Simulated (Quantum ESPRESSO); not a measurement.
**Nb (Im-3m): zone-centre phonons**

Aim: the zone-centre modes of Nb (Im-3m).

Method: DFT LDA, scalar-relativistic, plane waves, GBRV ultrasoft pseudopotentials, in Quantum ESPRESSO 7.5.

The database entry behind the starting cell differs from later determinations by our own check (about 0.8 % long, hydrogen-cycled sample), so it need not match the best structure at ambient conditions.

### Step 1. Starting point

It takes space group Im-3m (No. 229, cubic). The conventional cell has a = 3.328 Å, b = 3.328 Å, c = 3.328 Å, α = 90.00°, β = 90.00°, γ = 90.00°. Nb has 8 Nb at 2.88 Å nearest.

Coordinates:

```cif
data_structure
_symmetry_space_group_name_H-M 'P 1'
_symmetry_Int_Tables_number 1
_cell_length_a 2.8820
_cell_length_b 2.8820
_cell_length_c 2.8820
_cell_angle_alpha 109.471
_cell_angle_beta 109.471
_cell_angle_gamma 109.471
_cell_volume 18.43
loop_
_atom_site_label
_atom_site_type_symbol
_atom_site_fract_x
_atom_site_fract_y
_atom_site_fract_z
_atom_site_occupancy
Nb1 Nb 0.00000 0.00000 0.00000 1
```

### Step 2. A first look

A cheap run with smearing and empty bands tells whether the crystal has a gap, which decides between fixed occupations and smearing later on.

probe.in

```
&control
   calculation = 'scf'
   prefix = 'x'
   outdir = './tmp'
   pseudo_dir = './pseudo'
   tprnfor = .true.
   tstress = .true.
   verbosity = 'high'
/
&system
   ibrav = 0
   nat = 1
   ntyp = 1
   ecutwfc = 40.0
   ecutrho = 240.0
   occupations = 'smearing'
   smearing = 'gaussian'
   degauss = 0.01
/
&electrons
   conv_thr = 1.0d-07
   mixing_beta = 0.7
   electron_maxstep = 100
/
ATOMIC_SPECIES
 Nb     92.9064  Nb.upf
CELL_PARAMETERS angstrom
    -1.663950000    1.663950000    1.663950000
     1.663950000   -1.663950000    1.663950000
     1.663950000    1.663950000   -1.663950000
ATOMIC_POSITIONS crystal
 Nb     0.000000000   0.000000000   0.000000000
K_POINTS automatic
 8 8 8 0 0 0
```

Run with:

```sh
OMP_NUM_THREADS=1 mpirun -n 4 pw.x -nk 4 -in probe.in > probe.out
```

The log of the run:

```text
[banners, grids, parts of the stress and lines that vanish by symmetry left out]
Program PWSCF v.7.5
     Message from routine setup:
     using ibrav=0 with symmetry is DISCOURAGED, use correct ibrav instead
[...]
kinetic-energy cutoff     =      40.0000  Ry
     charge density cutoff     =     240.0000  Ry
     scf convergence threshold =      1.0E-07
[...]
Exchange-correlation= SLA  PZ   NOGX NOGC
                           (   1   1   0   0   0   0   0)
[...]
48 Sym. Ops., with inversion, found
[...]
(     0          1          0      )
                  (     0          0          1      )
[...]
(  0.0000000  1.0000000 -0.0000000 )
                  ( -0.0000000 -0.0000000  1.0000000 )
[...]
(     1          0          0      )
                  (    -1         -1         -1      )
[...]
(  1.0000000 -0.0000000  0.0000000 )
                  ( -0.0000000 -1.0000000 -0.0000000 )
[...]
(    -1          0          0      )
                  (     0          0         -1      )
[...]
( -1.0000000 -0.0000000  0.0000000 )
                  (  0.0000000  1.0000000 -0.0000000 )
[...]
number of k points=    29  Gaussian smearing, width (Ry)=  0.0100
[...]
End of self-consistent calculation
[...]
the Fermi energy is    17.1000 ev
!    total energy              =    -118.09099739 Ry
[...]
convergence has been achieved in   6 iterations
[...]
atom    1 type  1   force =     0.00000000    0.00000000    0.00000000
[...]
Total force =     0.000000     Total SCF correction =     0.000000
[...]
total   stress  (Ry/bohr**3)                   (kbar)     P=     -119.65
[...]
XML data file, charge density, pseudopotentials, collected wavefunctions

   JOB DONE.
```

It took 6.1 s on 4 MPI ranks of AMD EPYC (Zen 3), shared host.

Numbers from this step:

* volume per atom: 18.43 Å³
* pressure: -11.96 GPa
* gap on the k-mesh: 0 eV

No gap opens on this mesh, so smearing is kept; the start stands at -12 GPa.

### Step 3. Relaxation

The harmonic expansion starts where the forces on the atoms vanish, and stress shifts the frequencies, so cell and atoms are relaxed with tight thresholds.

relax.in

```
&control
   calculation = 'vc-relax'
   prefix = 'x'
   outdir = './tmp'
   pseudo_dir = './pseudo'
   tprnfor = .true.
   tstress = .true.
   forc_conv_thr = 2.0d-05
   etot_conv_thr = 1.0d-07
   nstep = 40
/
&system
   ibrav = 0
   nat = 1
   ntyp = 1
   ecutwfc = 40.0
   ecutrho = 240.0
   occupations = 'smearing'
   smearing = 'mv'
   degauss = 0.02
/
&electrons
   conv_thr = 1.0d-11
   mixing_beta = 0.7
   electron_maxstep = 100
/
&ions
/
&cell
   press_conv_thr = 0.2
/
ATOMIC_SPECIES
 Nb     92.9064  Nb.upf
CELL_PARAMETERS angstrom
    -1.663950000    1.663950000    1.663950000
     1.663950000   -1.663950000    1.663950000
     1.663950000    1.663950000   -1.663950000
ATOMIC_POSITIONS crystal
 Nb     0.000000000   0.000000000   0.000000000
K_POINTS automatic
 14 14 14 0 0 0
```

Run with:

```sh
OMP_NUM_THREADS=1 mpirun -n 4 pw.x -nk 4 -in relax.in > relax.out
```

The log of the run:

```text
[banners, grids, parts of the stress and lines that vanish by symmetry left out]
[banner, memory and clock lines left out]
Program PWSCF v.7.5

[...]
kinetic-energy cutoff     =      40.0000  Ry
     charge density cutoff     =     240.0000  Ry
     scf convergence threshold =      1.0E-11
[...]
energy convergence thresh.=      1.0E-07
     force convergence thresh. =      2.0E-05
     press convergence thresh. =      2.0E-01
     Exchange-correlation= SLA  PZ   NOGX NOGC
                           (   1   1   0   0   0   0   0)
[...]
48 Sym. Ops., with inversion, found
[...]
number of k points=   104  Marzari-Vanderbilt smearing, width (Ry)=  0.0200
[...]
End of self-consistent calculation
[...]
the Fermi energy is    17.2352 ev
!    total energy              =    -118.08822934 Ry
[...]
convergence has been achieved in  10 iterations
[...]
atom    1 type  1   force =     0.00000000    0.00000000    0.00000000
     Total force =     0.000000     Total SCF correction =     0.000000
[...]
total   stress  (Ry/bohr**3)                   (kbar)     P=     -122.71
[...]
number of bfgs steps    =   0
[...]
CELL_PARAMETERS (angstrom)
[...]
ATOMIC_POSITIONS (crystal)
Nb               0.0000000000        0.0000000000        0.0000000000
[...]
New effective cutoffs (rho, wfc):  247.80   41.72
[...]
End of self-consistent calculation
[...]
the Fermi energy is    18.5753 ev
!    total energy              =    -118.09208699 Ry
[...]
convergence has been achieved in   7 iterations
[...]
atom    1 type  1   force =     0.00000000    0.00000000    0.00000000
     Total force =     0.000000     Total SCF correction =     0.000000
[...]
total   stress  (Ry/bohr**3)                   (kbar)     P=      -21.88
[...]
number of bfgs steps    =   1
[...]
CELL_PARAMETERS (angstrom)
[...]
ATOMIC_POSITIONS (crystal)
Nb               0.0000000000        0.0000000000        0.0000000000
[...]
New effective cutoffs (rho, wfc):  249.99   42.09
[...]
End of self-consistent calculation
[...]
the Fermi energy is    18.8656 ev
!    total energy              =    -118.09218829 Ry
[...]
convergence has been achieved in   7 iterations
[...]
atom    1 type  1   force =     0.00000000    0.00000000    0.00000000
     Total force =     0.000000     Total SCF correction =     0.000000
[...]
total   stress  (Ry/bohr**3)                   (kbar)     P=        2.25
[...]
number of bfgs steps    =   2
[...]
CELL_PARAMETERS (angstrom)
[...]
ATOMIC_POSITIONS (crystal)
Nb               0.0000000000        0.0000000000        0.0000000000
[...]
New effective cutoffs (rho, wfc):  249.79   42.06
[...]
End of self-consistent calculation
[...]
the Fermi energy is    18.8385 ev
!    total energy              =    -118.09218935 Ry
[...]
convergence has been achieved in   6 iterations
[...]
atom    1 type  1   force =     0.00000000    0.00000000    0.00000000
     Total force =     0.000000     Total SCF correction =     0.000000
[...]
total   stress  (Ry/bohr**3)                   (kbar)     P=       -0.04
[...]
number of bfgs steps    =   3
[...]
small trust_radius: resetting bfgs history
[...]
CELL_PARAMETERS (angstrom)
[...]
ATOMIC_POSITIONS (crystal)
Nb               0.0000000000        0.0000000000        0.0000000000
[...]
New effective cutoffs (rho, wfc):  249.79   42.06
[...]
End of self-consistent calculation
[...]
the Fermi energy is    18.8389 ev
!    total energy              =    -118.09218935 Ry
[...]
convergence has been achieved in   3 iterations
[...]
atom    1 type  1   force =     0.00000000    0.00000000    0.00000000
     Total force =     0.000000     Total SCF correction =     0.000000
[...]
total   stress  (Ry/bohr**3)                   (kbar)     P=       -0.00
[...]
bfgs converged in   5 scf cycles and   4 bfgs steps
[...]
End of BFGS Geometry Optimization
     Final enthalpy           =    -118.0921893495 Ry
     File ./tmp/x.bfgs deleted, as requested
[...]
CELL_PARAMETERS (angstrom)
[...]
ATOMIC_POSITIONS (crystal)
Nb               0.0000000000        0.0000000000        0.0000000000
[...]
Final scf calculation at the relaxed structure.
[...]
kinetic-energy cutoff     =      40.0000  Ry
     charge density cutoff     =     240.0000  Ry
     scf convergence threshold =      1.0E-13
[...]
press convergence thresh. =      2.0E-01
     Exchange-correlation= SLA  PZ   NOGX NOGC
                           (   1   1   0   0   0   0   0)
[...]
48 Sym. Ops., with inversion, found
[...]
number of k points=   104  Marzari-Vanderbilt smearing, width (Ry)=  0.0200
[...]
End of self-consistent calculation
[...]
the Fermi energy is    18.8390 ev
!    total energy              =    -118.09210824 Ry
[...]
convergence has been achieved in  10 iterations
[...]
atom    1 type  1   force =     0.00000000    0.00000000    0.00000000
     Total force =     0.000000     Total SCF correction =     0.000000
[...]
total   stress  (Ry/bohr**3)                   (kbar)     P=        1.30
[...]
XML data file, charge density, pseudopotentials, collected wavefunctions
```

The job ended after 40 s (4 MPI ranks; 2.3 min of CPU time).

Step by step:

```
step  energy less that of the first step (eV)  largest force (eV/Å)  pressure (GPa)  volume (Å³)
   1                                   0.0000                0.0000          -12.27        18.43
   2                                  -0.0525                0.0000           -2.19        17.30
   3                                  -0.0539                0.0000            0.23        17.07
   4                                  -0.0539                0.0000            0.00        17.09
   5                                  -0.0539                0.0000            0.00        17.09
   6                                  -0.0528                0.0000            0.13        17.09
```

```csv
"conventional cell, symmetrised",before,after,change
a (Å),3.328,3.245,-2.5 %
b (Å),3.328,3.245,-2.5 %
c (Å),3.328,3.245,-2.5 %
volume (Å³/atom),18.43,17.09,-7.2 %
```

The relaxed structure:

```
CELL_PARAMETERS angstrom
-1.62275 1.62275 1.62275
1.62275 -1.62275 1.62275
1.62275 1.62275 -1.62275
ATOMIC_POSITIONS crystal
Nb 0.00000 0.00000 0.00000
```

The last row of the table of steps is pw.x's closing run on a basis chosen anew for the final cell, so its energy can jump.

Numbers from this step:

* volume per atom: 17.09 Å³
* pressure: 0.13 GPa

The volume changes by -7.2 % from the cell with which this run began.

### Step 4. Relaxing the cell and atoms

A variable-cell run keeps the plane waves of its start, so its end shows a stress on a fresh basis; a second run from that cell removes it.

relax.in: that of step 3 with these lines changed.

```diff
@@ -34,5 +34,5 @@
 CELL_PARAMETERS angstrom
-    -1.663950000    1.663950000    1.663950000
-     1.663950000   -1.663950000    1.663950000
-     1.663950000    1.663950000   -1.663950000
+    -1.622748438    1.622748438    1.622748438
+     1.622748438   -1.622748438    1.622748438
+     1.622748438    1.622748438   -1.622748438
 ATOMIC_POSITIONS crystal
```

The log of the run:

```text
[banners, grids, parts of the stress and lines that vanish by symmetry left out]
[banner, memory and clock lines left out]
Program PWSCF v.7.5

[...]
kinetic-energy cutoff     =      40.0000  Ry
     charge density cutoff     =     240.0000  Ry
     scf convergence threshold =      1.0E-11
[...]
energy convergence thresh.=      1.0E-07
     force convergence thresh. =      2.0E-05
     press convergence thresh. =      2.0E-01
     Exchange-correlation= SLA  PZ   NOGX NOGC
                           (   1   1   0   0   0   0   0)
[...]
48 Sym. Ops., with inversion, found
[...]
number of k points=   104  Marzari-Vanderbilt smearing, width (Ry)=  0.0200
[...]
End of self-consistent calculation
[...]
the Fermi energy is    18.8390 ev
!    total energy              =    -118.09210824 Ry
[...]
convergence has been achieved in  10 iterations
[...]
atom    1 type  1   force =     0.00000000    0.00000000    0.00000000
     Total force =     0.000000     Total SCF correction =     0.000000
[...]
total   stress  (Ry/bohr**3)                   (kbar)     P=        1.31
[...]
number of bfgs steps    =   0
[...]
CELL_PARAMETERS (angstrom)
[...]
ATOMIC_POSITIONS (crystal)
Nb               0.0000000000        0.0000000000        0.0000000000
[...]
New effective cutoffs (rho, wfc):  239.19   39.97
[...]
End of self-consistent calculation
[...]
the Fermi energy is    18.8242 ev
!    total energy              =    -118.09210860 Ry
[...]
convergence has been achieved in   4 iterations
[...]
atom    1 type  1   force =     0.00000000    0.00000000    0.00000000
     Total force =     0.000000     Total SCF correction =     0.000000
[...]
total   stress  (Ry/bohr**3)                   (kbar)     P=        0.04
[...]
number of bfgs steps    =   1
[...]
small trust_radius: resetting bfgs history
[...]
CELL_PARAMETERS (angstrom)
[...]
ATOMIC_POSITIONS (crystal)
Nb               0.0000000000        0.0000000000        0.0000000000
[...]
New effective cutoffs (rho, wfc):  239.19   39.97
[...]
End of self-consistent calculation
[...]
the Fermi energy is    18.8238 ev
!    total energy              =    -118.09210860 Ry
[...]
convergence has been achieved in   3 iterations
[...]
atom    1 type  1   force =     0.00000000    0.00000000    0.00000000
     Total force =     0.000000     Total SCF correction =     0.000000
[...]
total   stress  (Ry/bohr**3)                   (kbar)     P=        0.02
[...]
bfgs converged in   3 scf cycles and   2 bfgs steps
[...]
End of BFGS Geometry Optimization
     Final enthalpy           =    -118.0921085977 Ry
     File ./tmp/x.bfgs deleted, as requested
[...]
CELL_PARAMETERS (angstrom)
[...]
ATOMIC_POSITIONS (crystal)
Nb               0.0000000000        0.0000000000        0.0000000000
[...]
Final scf calculation at the relaxed structure.
[...]
kinetic-energy cutoff     =      40.0000  Ry
     charge density cutoff     =     240.0000  Ry
     scf convergence threshold =      1.0E-13
[...]
press convergence thresh. =      2.0E-01
     Exchange-correlation= SLA  PZ   NOGX NOGC
                           (   1   1   0   0   0   0   0)
[...]
48 Sym. Ops., with inversion, found
[...]
number of k points=   104  Marzari-Vanderbilt smearing, width (Ry)=  0.0200
[...]
c_bands:  1 eigenvalues not converged
[...]
End of self-consistent calculation
[...]
the Fermi energy is    18.8238 ev
!    total energy              =    -118.09210927 Ry
[...]
convergence has been achieved in  10 iterations
[...]
atom    1 type  1   force =     0.00000000    0.00000000    0.00000000
     Total force =     0.000000     Total SCF correction =     0.000000
[...]
total   stress  (Ry/bohr**3)                   (kbar)     P=        0.01
[...]
XML data file, charge density, pseudopotentials, collected wavefunctions
```

Elapsed: 28 s, on 4 MPI ranks; 94 s of CPU time.

Little changed from the start: no atom moved by 0.005 Å and no cell edge by 0.1 %.

The last row of the table of steps is pw.x's closing run on a basis chosen anew for the final cell, so its energy can jump.

This step gave:

- volume per atom: 17.10 Å³
- pressure: 0.001 GPa

### Step 5. Self-consistent run for the response

Perturbation theory inherits every error of the wavefunctions, so the threshold is set near the limit of the arithmetic. Smearing stays on, as the first look found no gap above 0.3 eV.

scf.in

```
&control
   calculation = 'scf'
   prefix = 'x'
   outdir = './tmp'
   pseudo_dir = './pseudo'
   tprnfor = .true.
   tstress = .true.
/
&system
   ibrav = 0
   nat = 1
   ntyp = 1
   ecutwfc = 40.0
   ecutrho = 240.0
   occupations = 'smearing'
   smearing = 'mv'
   degauss = 0.02
/
&electrons
   conv_thr = 1.0d-12
   mixing_beta = 0.7
   electron_maxstep = 100
/
ATOMIC_SPECIES
 Nb     92.9064  Nb.upf
CELL_PARAMETERS angstrom
    -1.623121414    1.623121414    1.623121414
     1.623121414   -1.623121414    1.623121414
     1.623121414    1.623121414   -1.623121414
ATOMIC_POSITIONS crystal
 Nb     0.000000000   0.000000000   0.000000000
K_POINTS automatic
 14 14 14 0 0 0
```

Run with:

```sh
OMP_NUM_THREADS=1 mpirun -n 4 pw.x -nk 4 -in scf.in > scf.out
```

The log of the run:

```text
[banners, grids, parts of the stress and lines that vanish by symmetry left out]
[banner, memory and clock lines left out]
Program PWSCF v.7.5

[...]
kinetic-energy cutoff     =      40.0000  Ry
     charge density cutoff     =     240.0000  Ry
     scf convergence threshold =      1.0E-12
[...]
Exchange-correlation= SLA  PZ   NOGX NOGC
                           (   1   1   0   0   0   0   0)
[...]
48 Sym. Ops., with inversion, found
[...]
number of k points=   104  Marzari-Vanderbilt smearing, width (Ry)=  0.0200
[...]
End of self-consistent calculation
[...]
the Fermi energy is    18.8238 ev
!    total energy              =    -118.09210927 Ry
[...]
convergence has been achieved in  11 iterations
[...]
atom    1 type  1   force =     0.00000000    0.00000000    0.00000000
     Total force =     0.000000     Total SCF correction =     0.000000
[...]
total   stress  (Ry/bohr**3)                   (kbar)     P=       -0.00
[...]
XML data file, charge density, pseudopotentials, collected wavefunctions
```

The job ended after 17 s (4 MPI ranks; 49 s of CPU time).

Numbers from this step:

* pressure: 0 GPa

The cell stands at 0 GPa, close enough for phonons.

### Step 6. Relaxation, LDA, JTH PAW

The potential files change with the level, under the same file names as before.

This step: DFT LDA, scalar-relativistic, plane waves, JTH PAW pseudopotentials (Quantum ESPRESSO 7.5).

relax.in: that of step 4 with these lines changed.

```diff
@@ -16,3 +16,3 @@
    ecutwfc = 40.0
-   ecutrho = 240.0
+   ecutrho = 200.0
    occupations = 'smearing'
@@ -34,5 +34,5 @@
 CELL_PARAMETERS angstrom
-    -1.622748438    1.622748438    1.622748438
-     1.622748438   -1.622748438    1.622748438
-     1.622748438    1.622748438   -1.622748438
+    -1.623121414    1.623121414    1.623121414
+     1.623121414   -1.623121414    1.623121414
+     1.623121414    1.623121414   -1.623121414
 ATOMIC_POSITIONS crystal
```

Run with:

```sh
OMP_NUM_THREADS=1 mpirun -n 4 pw.x -nk 4 -in relax.in > relax.out
```

The log of the run:

```text
[banners, grids, parts of the stress and lines that vanish by symmetry left out]
[banner, memory and clock lines left out]
Program PWSCF v.7.5

[...]
kinetic-energy cutoff     =      40.0000  Ry
     charge density cutoff     =     200.0000  Ry
     scf convergence threshold =      1.0E-11
[...]
energy convergence thresh.=      1.0E-07
     force convergence thresh. =      2.0E-05
     press convergence thresh. =      2.0E-01
     Exchange-correlation= SLA PW NOGX NOGC
                           (   1   4   0   0   0   0   0)
[...]
48 Sym. Ops., with inversion, found
[...]
number of k points=   104  Marzari-Vanderbilt smearing, width (Ry)=  0.0200
[...]
End of self-consistent calculation
[...]
the Fermi energy is    18.3037 ev
!    total energy              =    -326.09247748 Ry
[...]
press convergence thresh. =      2.0E-01
     Exchange-correlation= SLA PW NOGX NOGC
                           (   1   4   0   0   0   0   0)
[...]
48 Sym. Ops., with inversion, found
[...]
number of k points=   104  Marzari-Vanderbilt smearing, width (Ry)=  0.0200
[...]
c_bands:  1 eigenvalues not converged
     c_bands:  1 eigenvalues not converged
     c_bands:  1 eigenvalues not converged
     c_bands:  1 eigenvalues not converged
[...]
End of self-consistent calculation
[...]
the Fermi energy is    18.3450 ev
!    total energy              =    -326.09247221 Ry
[...]
convergence has been achieved in  10 iterations
[...]
atom    1 type  1   force =     0.00000000    0.00000000    0.00000000
     Total force =     0.000000     Total SCF correction =     0.000000
[...]
total   stress  (Ry/bohr**3)                   (kbar)     P=        0.04
[...]
XML data file, charge density, pseudopotentials, collected wavefunctions
```

It took 40 s on 4 MPI ranks; 2.3 min of CPU time.

Little changed from the start: no atom moved by 0.005 Å and no cell edge by 0.1 %.

Read from the output:

| Property | Result |
| --- | --- |
| volume per atom | 17.07 Å³ |
| pressure | 0.004 GPa |

(Continued in part 2 of 2.)

[Host names and launcher messages were left out of these logs when they were recorded.]

[Logs are printed without paths, hosts, clocks, repeated set-up lines and the standing remarks that a program may print on its own settings, such as how far it seeks lower states.]

[Hosts, paths, dates, database ids (printed as entryN), source tags and the programs' standing remarks are cut or masked in the printed files.]
